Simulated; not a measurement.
# Formation energy and levels of the vacancy V_O (site 1) in LiLaO2 (P2_1/c), part 2 of 2

Wanted: the transition levels of a vacancy in LiLaO2 (P2_1/c), from a cell of 64 host atoms with 1 O taken out.

Place-levels on PBEsol runs: charge-transition levels and formation energies with image-charge correction and potential alignment at the atomic sites.

So far. Step 3 (place-levels, PBEsol): Under PBEsol the gap is 3.74 eV, (+2/+1) 2.10, (+1/0) 2.95, (0/−1) 3.62 eV.

**4. The same at the relaxations' own k-points**

The relaxations' own energies give the levels at their sampling, for comparison.

The input, levels.relax_mesh.yaml:

```yaml
host:
  run: host.relax.run
  levels_from: { run: edges.relax.run }
states: [qm1_M1.relax.run, q0.relax.run, qp1_M1.relax.run, qp2.relax.run, q0_M2.relax.run]
chemical_potentials:
  O:
    energy: -558.282649
    dataset: "<sha256 of the dataset>"
```

On the command line:

```sh
$ dft place-levels levels.relax_mesh.yaml -- --threads 4 --pin off --max-ram 7536MiB
```

Numbers of over 12 decimals in the logs are rounded to 6 here.

The program printed:

```text
(+2/+1) 2.108 eV above the valence edge, 1.629 eV under the conduction edge
(+1/0) 2.967 eV above the valence edge, 0.770 eV under the conduction edge
(0/-1) 3.635 eV above the valence edge, 0.102 eV under the conduction edge
formation energy of charge +2: +1.418 eV with the Fermi level at the valence edge
formation energy of charge +1: +3.526 eV with the Fermi level at the valence edge
formation energy of charge 0: +6.493 eV with the Fermi level at the valence edge
formation energy of charge -1: +10.128 eV with the Fermi level at the valence edge
  edges by pbesol of host.levels_from (edges.relax.run), its mesh sampled to repeats of 29.15 Å (the valence edge +0.148 eV and the conduction edge -0.284 eV from those of the host's own run), gap 3.737 eV; the host is sampled to repeats of 14.63 Å
[... the lines on each state left out ...]
```

It took 0.17 s on 4 threads of Arm Neoverse V2, shared host.

Levels between neighbouring charges, in eV above the valence top:

|  | gap (eV) | (+2/+1) | (+1/0) | (0/−1) |
| --- | --- | --- | --- | --- |
| one point at (¼, ¼, ¼) | 3.74 | 2.11 | 2.97 | 3.63 |
| a 2×2×2 shifted mesh | 3.74 | 2.10 | 2.95 | 3.62 |

Going from one point at (¼, ¼, ¼) to a 2×2×2 shifted mesh moves the levels that carry no band-filling term by up to 0.02 eV and formation energies against the elements by up to 0.05 eV.

**5. place-levels, r2SCAN**

r2SCAN on the same structure is run to see how far the result rests on the functional, though not on the errors that semilocal functionals share; the sampling changes too, to one point at (¼, ¼, ¼), so differences hold both changes.

The input, qm1_M1.r2scan/input.yaml:

```yaml
crystal:
  checkpoint: "../qm1_M1.relax.run"
  host: checkpoint
total_charge: -1
basis:
  ecutwfc: 500
  xc_grid: 2
hamiltonian:
  xc: r2scan
kpoints:
  mp_grid: { grid: [1, 1, 1], shift: [0.25, 0.25, 0.25] }
magnetization:
  spin_polarized: true
  initial_magnetization: 1
  spin_locking: { lock_magnetization: hard }
scf:
  occupations: { method: fermi_dirac, width: 0.01 }
  max_iter: 100
output:
  forces: true
  eigenvalues: true
  charged_corrections:
    epsilon: [4.5, 4.58, 4.51]
    static_epsilon: [[20.94, 0.0, 1.74], [0.0, 19.87, 0.0], [1.74, 0.0, 23.55]]
    defect_position: [0.416717, 0.315001, 0.528692]
  eigenstates: { localisation: true }
  populations: true
  efg: {}
checkpoint:
  write: "../qm1_M1.r2scan.run"
  compress: false
  write_wavefunctions: false
  write_every: 100000
```

Run time: 1.9 min. Hardware: 4 threads; peak memory 3.7 GiB; 7.5 min of CPU time.

The input, levels.r2scan.yaml:

```yaml
host:
  run: host.r2scan.run
  levels_from: { run: edges.r2scan.run }
states: [qm1_M1.r2scan.run, q0.r2scan.run, qp1_M1.r2scan.run, qp2.r2scan.run, q0_M2.r2scan.run]
geometry_from:
  qm1_M1.r2scan.run: qm1_M1.relax.run
  q0.r2scan.run: q0.relax.run
  qp1_M1.r2scan.run: qp1_M1.relax.run
  qp2.r2scan.run: qp2.relax.run
  q0_M2.r2scan.run: q0_M2.relax.run
  host.r2scan.run: host.relax.run
chemical_potentials:
  O:
    energy: -565.983079
    dataset: "<sha256 of the dataset>"
```

On the command line:

```sh
$ dft place-levels levels.r2scan.yaml -- --threads 4 --pin off --max-ram 7536MiB
```

The program printed:

```text
(+2/+1) 2.298 eV above the valence edge, 1.989 eV under the conduction edge
(+1/0) 3.382 eV above the valence edge, 0.905 eV under the conduction edge
(0/-1) 4.022 eV above the valence edge, 0.265 eV under the conduction edge
formation energy of charge +2: +1.216 eV with the Fermi level at the valence edge
formation energy of charge +1: +3.513 eV with the Fermi level at the valence edge
formation energy of charge 0: +6.895 eV with the Fermi level at the valence edge
formation energy of charge -1: +10.917 eV with the Fermi level at the valence edge
  edges by r2scan of host.levels_from (edges.r2scan.run), its mesh sampled to repeats of 29.15 Å (the valence edge +0.144 eV and the conduction edge -0.286 eV from those of the host's own run), gap 4.286 eV; the host is sampled to repeats of 14.63 Å
[... the lines on each state left out ...]
```

Wall time 0.27 s (4 threads).

Under r2SCAN the gap is 4.29 eV, (+2/+1) 2.30, (+1/0) 3.38, (0/−1) 4.02 eV.

**6. Cost and result**

Levels between neighbouring charges, in eV above each run's own valence top:

|  | gap (eV) | (+2/+1) | (+1/0) | (0/−1) | CPU time a state at this stage (restarts are quicker than cold starts) |
| --- | --- | --- | --- | --- | --- |
| PBEsol, 2×2×2 shifted mesh | 3.74 | 2.10 | 2.95 | 3.62 | 7.9 min |
| r2SCAN on PBEsol structures, (¼, ¼, ¼) | 4.29 | 2.30 | 3.38 | 4.02 | 5.4 min |

**7. Results**

* gap of the host: 3.74 eV (PBEsol)
* level (plus 2/plus 1): 2.10 eV above the valence top
* level (plus 1/0): 2.95 eV above the valence top
* level (0/minus 1): 3.62 eV above the valence top
* lowest of the charges placed, just above the valence top (0.02 eV): +2
* lowest of the charges placed, just below the conduction bottom (0.02 eV): −1
* lowest formation energy at mid-gap of the charges run, elemental references: 5.15 eV

Of the charges placed (−1, 0, +1 and +2), the lowest changes at 2.10 eV (+2/+1), 2.95 eV (+1/0) and 3.62 eV (0/−1) above the valence top, in a gap of 3.74 eV. (0/−1) lies nearer to a band edge than the share of the finite-size correction in it (0.17 eV), and that correction holds for a localised charge alone. (0/−1) lies 0.12 eV from a band edge, less than the doubt on such levels. Charges above +2 and below −1 were not placed, so these runs say nothing of levels that involve them. States placed: +2 at 0 μB; +1 at 1 μB; 0 at 0 μB and 2 μB; −1 at 1 μB. Other spin states or structures, where not listed, weren't placed. Going from one point at (¼, ¼, ¼) to a 2×2×2 shifted mesh moves the levels that carry no band-filling term by up to 0.02 eV and formation energies against the elements by up to 0.05 eV. Keep in mind: PBEsol makes the gap too small and tends to spread out bound carriers; where a gas molecule sets a chemical potential or the host's formation energy, its binding is uncorrected; spin–orbit coupling, which can matter with heavy atoms, is left out.

[Logs are printed without paths, hosts, clocks, repeated set-up lines and the standing remarks that a program may print on its own settings, such as how far it seeks lower states.]

[Hosts, paths, dates, database ids (printed as entryN), source tags and the programs' standing remarks are cut or masked in the printed files.]

[Where a table of states has a column of steps, it counts the stored structures, which are thinned; the runs took as many ionic steps or more.]

[A defect's name tells the site on which it was built; relaxed atoms can leave that site.]

[For some hosts the program warned that the k-mesh of the response run may be too coarse for force constants and the static dielectric constant; such warnings are not shown here.]
